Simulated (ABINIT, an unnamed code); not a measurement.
**NaHO (P2_1/m): G0W0 on several meshes in ABINIT**

Wanted: mesh dependence and cost of G0W0 for NaHO (P2_1/m).

Calculated with ABINIT 10.8.3; LDA and many-body steps on it, plane waves.

This is a report of a sequence of runs, with most program output left out.

## (1) The structure

The structure is monoclinic, space group P2_1/m (No. 11). The conventional cell has a = 3.378 Å, b = 3.372 Å, c = 5.607 Å, α = 90.00°, β = 106.10°, γ = 90.00°. Nearest to Na lie 5 O at 2.27 to 2.42 Å. H has 1 O at 0.97 Å nearest. Nearest to O lie 1 H at 0.97 Å and 5 Na at 2.27 to 2.42 Å. Farther neighbours and most contacts between anions are not listed.

The cell and positions are those that the Materials Project relaxed with its own functionals (PBE, PBE+U or r2SCAN), kept fixed.

## (2) Empty states on the mesh, 4×4×2 mesh, 207 bands

This step: ABINIT 10.8.3; DFT, LDA, plane waves, norm-conserving pseudopotentials.

The sums over transitions need many empty states on a uniform mesh; this step solves for them.

run.abi reads:

```
acell 3*1.0 Angstrom
rprim 
  3.377892849400 0.000000000000 0.000000000000
  0.000000000000 3.372063600000 0.000000000000
  -1.555168605400 0.000000000000 5.386956247000
ntypat 3
znucl 11 1 8
natom 6
typat 1 1 2 2 3 3
xred 
  0.667027160000 0.250000000000 0.818371550000
  0.332972840000 0.750000000000 0.181628450000
  0.959471820000 0.250000000000 0.419055050000
  0.040528180000 0.750000000000 0.580944950000
  0.146226840000 0.750000000000 0.759474810000
  0.853773160000 0.250000000000 0.240525190000
pp_dirpath "pseudos"
pseudos "Na.upf, H.upf, O.upf"
ecut 38
ngkpt 4 4 2
nshiftk 1
shiftk 0 0 0
kptopt 1
chksymbreak 0
irdden 1
istwfk *1
nband 207
prtvol 0
optdriver 6
gwr_task "HDIAGO"
paral_kgb 0
occopt 1
indata_prefix "in"
outdata_prefix "out"
tmpdata_prefix "tmp"
```

Run with:

```bash
$ OMP_NUM_THREADS=1 mpirun -n 4 abinit run.abi > log
```

It took 5.6 min on 4 MPI ranks of Arm Neoverse V1, shared host; peak memory 4.8 GiB; 22 min of CPU time.

Numbers from this step:

- gap: 2.933 eV
- k of the valence top: 0, 0, 0
- k of the conduction bottom: 0, 0, 0
- least direct gap: 2.933 eV
- k points computed: 18
- lowest point of the top converged band, above the valence top: 113.3583 eV

On this mesh the gap is 2.933 eV.

The density comes from a self-consistent run that is not shown.

## (3) Screening, 4×4×2 mesh, 90 bands, screening to 141.5 eV

The RPA dielectric matrix is built and inverted for each q.

This step: RPA screening on LDA, plane waves, norm-conserving pseudopotentials.

run.abi, as its differences from that of step 2:

```diff
@@ -24,10 +24,11 @@
 chksymbreak 0
-irdden 1
 istwfk *1
-nband 207
-prtvol 0
-optdriver 6
-gwr_task "HDIAGO"
-paral_kgb 0
 occopt 1
+irdwfk 1
+optdriver 3
+nband 90
+ecuteps 5.2
+inclvkb 2
+awtr 1
+symchi 1
 indata_prefix "in"
```

Wall time 1.8 min (4 MPI ranks); peak memory 1.9 GiB.

Numbers from this step:

- ε∞ with local fields, on this mesh, along the program's q direction: 2.392
- the same without local fields: 2.635
- plasma frequency: 26.82 eV
- plane waves in the screening matrix: 239

Local fields lower ε∞ by 9 %. On a Γ-centred mesh this coarse the value itself is usually too large, while a short band sum pulls it down.

## (4) 4×4×2

The self-energy is evaluated for the states that the input lists, and the levels follow from it, in one-shot runs by the linearised quasiparticle equation.

This step: G0W0 on LDA, plane waves, norm-conserving pseudopotentials.

run.abi, as its differences from that of step 3:

```diff
@@ -27,8 +27,15 @@
 irdwfk 1
-optdriver 3
+optdriver 4
 nband 90
+gwcalctyp 0
+ecutsigx 38
+symsigma 1
+nkptgw 1
+kptgw 
+  0.0000000000 0.0000000000 0.0000000000
+bdgw 
+  15 18
 ecuteps 5.2
-inclvkb 2
-awtr 1
-symchi 1
+irdscr 1
+ppmodel 1
 indata_prefix "in"
```

Elapsed: 8.2 s, on 4 MPI ranks; peak memory 1.2 GiB.

Numbers from this step:

```
G0W0 gap on the points computed              : 5.826 eV
starting gap on the mesh                     : 2.933 eV
k of the valence top                         : 0, 0, 0
k of the conduction bottom                   : 0, 0, 0
Z at the valence top                         : 0.791
Z at the conduction bottom                   : 0.867
least direct G0W0 gap on the computed points : 5.826 eV
```

The gap on the mesh goes from 2.93 eV to 5.83 eV, a correction of +2.89 eV.

## (5) Empty states on the mesh, 2×2×2 mesh, 98 bands

This step: DFT, LDA, plane waves, norm-conserving pseudopotentials.

run.abi, as its differences from that of step 4:

```diff
@@ -19,3 +19,3 @@
 ecut 38
-ngkpt 4 4 2
+ngkpt 2 2 2
 nshiftk 1
@@ -24,18 +24,10 @@
 chksymbreak 0
+iscf -2
+irdden 1
 istwfk *1
-occopt 1
-irdwfk 1
-optdriver 4
-nband 90
-gwcalctyp 0
-ecutsigx 38
-symsigma 1
-nkptgw 1
-kptgw 
-  0.0000000000 0.0000000000 0.0000000000
-bdgw 
-  15 18
-ecuteps 5.2
-irdscr 1
-ppmodel 1
+nband 98
+nbdbuf 8
+tolwfr 1e-09
+nstep 60
+prtvol 0
 indata_prefix "in"
```

The job ended after 23 s (4 MPI ranks; peak memory 0.33 GiB; 90 s of CPU time).

Numbers from this step:

* gap: 2.933 eV
* k of the valence top: 0, 0, 0
* k of the conduction bottom: 0, 0, 0
* least direct gap: 2.933 eV
* k points computed: 8
* lowest point of the top converged band, above the valence top: 60.2553 eV

On this mesh the gap is 2.933 eV.

## (6) Screening, 2×2×2 mesh, 90 bands, screening to 141.5 eV

This step: RPA screening on LDA, plane waves, norm-conserving pseudopotentials.

run.abi, as its differences from that of step 5:

```diff
@@ -24,10 +24,11 @@
 chksymbreak 0
-iscf -2
-irdden 1
 istwfk *1
-nband 98
-nbdbuf 8
-tolwfr 1e-09
-nstep 60
-prtvol 0
+occopt 1
+irdwfk 1
+optdriver 3
+nband 90
+ecuteps 5.2
+inclvkb 2
+awtr 1
+symchi 1
 indata_prefix "in"
```

Wall time 19 s (4 MPI ranks); peak memory 1.1 GiB; 76 s of CPU time.

Numbers from this step:

```yaml
eps_infinity_with_local_fields_on_this_mesh_along_the_program_s_q_direction: 2.753
the_same_without_local_fields: 3.016
plasma_frequency: 26.82 eV
plane_waves_in_the_screening_matrix: 239
```

## (7) 2×2×2

This step: G0W0 on LDA, plane waves, norm-conserving pseudopotentials.

run.abi, as its differences from that of step 6:

```diff
@@ -27,8 +27,15 @@
 irdwfk 1
-optdriver 3
+optdriver 4
 nband 90
+gwcalctyp 0
+ecutsigx 38
+symsigma 1
+nkptgw 1
+kptgw 
+  0.0000000000 0.0000000000 0.0000000000
+bdgw 
+  15 18
 ecuteps 5.2
-inclvkb 2
-awtr 1
-symchi 1
+irdscr 1
+ppmodel 1
 indata_prefix "in"
```

Run time: 5 s. Hardware: 4 MPI ranks; peak memory 0.56 GiB.

This step gave:

| Item | Value |
| --- | --- |
| G0W0 gap on the points computed | 5.783 eV |
| starting gap on the mesh | 2.933 eV |
| k of the valence top | 0, 0, 0 |
| k of the conduction bottom | 0, 0, 0 |
| Z at the valence top | 0.804 |
| Z at the conduction bottom | 0.872 |
| least direct G0W0 gap on the computed points | 5.783 eV |

Against G0W0 in ABINIT (4×4×2 mesh, 90 bands, screening to 141.5 eV, Godby-Needs plasmon pole), the gap moves by −0.043 eV.

## (8) Empty states on the mesh, 4×4×4 mesh, 98 bands

This step: DFT, LDA, plane waves, norm-conserving pseudopotentials.

run.abi, as its differences from that of step 7:

```diff
@@ -19,3 +19,3 @@
 ecut 38
-ngkpt 2 2 2
+ngkpt 4 4 4
 nshiftk 1
@@ -24,18 +24,10 @@
 chksymbreak 0
+iscf -2
+irdden 1
 istwfk *1
-occopt 1
-irdwfk 1
-optdriver 4
-nband 90
-gwcalctyp 0
-ecutsigx 38
-symsigma 1
-nkptgw 1
-kptgw 
-  0.0000000000 0.0000000000 0.0000000000
-bdgw 
-  15 18
-ecuteps 5.2
-irdscr 1
-ppmodel 1
+nband 98
+nbdbuf 8
+tolwfr 1e-09
+nstep 60
+prtvol 0
 indata_prefix "in"
```

Run time: 79 s. Hardware: 4 MPI ranks; peak memory 0.48 GiB.

This step gave:

* gap: 2.933 eV
* k of the valence top: 0, 0, 0
* k of the conduction bottom: 0, 0, 0
* least direct gap: 2.933 eV
* k points computed: 30
* lowest point of the top converged band, above the valence top: 60.2553 eV

On this mesh the gap is 2.933 eV.

## (9) Screening, 4×4×4 mesh, 90 bands, screening to 141.5 eV

This step: RPA screening on LDA, plane waves, norm-conserving pseudopotentials.

run.abi, as its differences from that of step 8:

```diff
@@ -24,10 +24,11 @@
 chksymbreak 0
-iscf -2
-irdden 1
 istwfk *1
-nband 98
-nbdbuf 8
-tolwfr 1e-09
-nstep 60
-prtvol 0
+occopt 1
+irdwfk 1
+optdriver 3
+nband 90
+ecuteps 5.2
+inclvkb 2
+awtr 1
+symchi 1
 indata_prefix "in"
```

Run time: 5.6 min. Hardware: 4 MPI ranks; peak memory 3 GiB.

Numbers from this step:

```
ε∞ with local fields, on this mesh, along the program's q direction : 2.392
the same without local fields                                       : 2.636
plasma frequency                                                    : 26.82 eV
plane waves in the screening matrix                                 : 239
```

## (10) 4×4×4

This step: G0W0 on LDA, plane waves, norm-conserving pseudopotentials.

run.abi, as its differences from that of step 9:

```diff
@@ -27,8 +27,15 @@
 irdwfk 1
-optdriver 3
+optdriver 4
 nband 90
+gwcalctyp 0
+ecutsigx 38
+symsigma 1
+nkptgw 1
+kptgw 
+  0.0000000000 0.0000000000 0.0000000000
+bdgw 
+  15 18
 ecuteps 5.2
-inclvkb 2
-awtr 1
-symchi 1
+irdscr 1
+ppmodel 1
 indata_prefix "in"
```

It took 12 s on 4 MPI ranks; peak memory 1.9 GiB.

Numbers from this step:

```
G0W0 gap on the points computed              : 5.842 eV
starting gap on the mesh                     : 2.933 eV
k of the valence top                         : 0, 0, 0
k of the conduction bottom                   : 0, 0, 0
least direct G0W0 gap on the computed points : 5.842 eV
```

Against G0W0 in ABINIT (4×4×2 mesh, 90 bands, screening to 141.5 eV, Godby-Needs plasmon pole), the gap moves by +0.016 eV.

## (11) The runs together

Times are wall times on 4 MPI ranks of Arm Neoverse V1, shared host, good to a factor of about two. A run's time includes the screening step that it read.

```
  run   mesh  bands  screening cutoff (eV)  DFT gap (eV)  gap on the mesh (eV)  direct (eV)  ε∞ used     time
4×4×2  4×4×2     90                  141.5         2.933                 5.826        5.826     2.39  1.9 min
2×2×2  2×2×2     90                  141.5         2.933                 5.783        5.783     2.75     24 s
4×4×4  4×4×4     90                  141.5         2.933                 5.842        5.842     2.39  5.8 min
```

## (12) Outcome

- 4×4×2: 5.826 eV
- 2×2×2: 5.783 eV
- 4×4×4: 5.842 eV
- known limits: not at the basis limit; coarse k mesh

In words: 2×2×2: −0.043 eV against 4×4×2. 4×4×4: +0.016 eV against 4×4×2. Bands and cutoff are finite, so the gap is not at the basis limit. The miss can reach some tenths of an eV and take either sign; the mesh is an error of its own. In the G0W0 runs levels were corrected at 1 k point alone, so a gap called «on the mesh» is the least over those, and an edge elsewhere would be missed. The 4×4×2 mesh is coarse for this cell, which bears on the long-range parts of exchange and screening.

[Paths, hosts, dates, memory and timing lines, banners, echoed tables and standing remarks are left out of the program output.]

[Logs are printed without paths, hosts, clocks, repeated set-up lines and the standing remarks that a program may print on its own settings, such as how far it seeks lower states.]

[Runs of the session that timed out or met a known fault of the program may be left out.]

[Hosts, paths, dates, database ids (printed as entryN), source tags and the programs' standing remarks are cut or masked in the printed files.]

[G0W0 gaps are taken among the corrected bands and points alone; a level outside them can change the order at an edge.]

[Where the unnamed code stands beside ABINIT at settings called matched, ABINIT's density can come from a denser mesh and the files from another edition; pairs whose starting gaps differed by over 0.03 eV were left out, so agreement reads better than it is.]
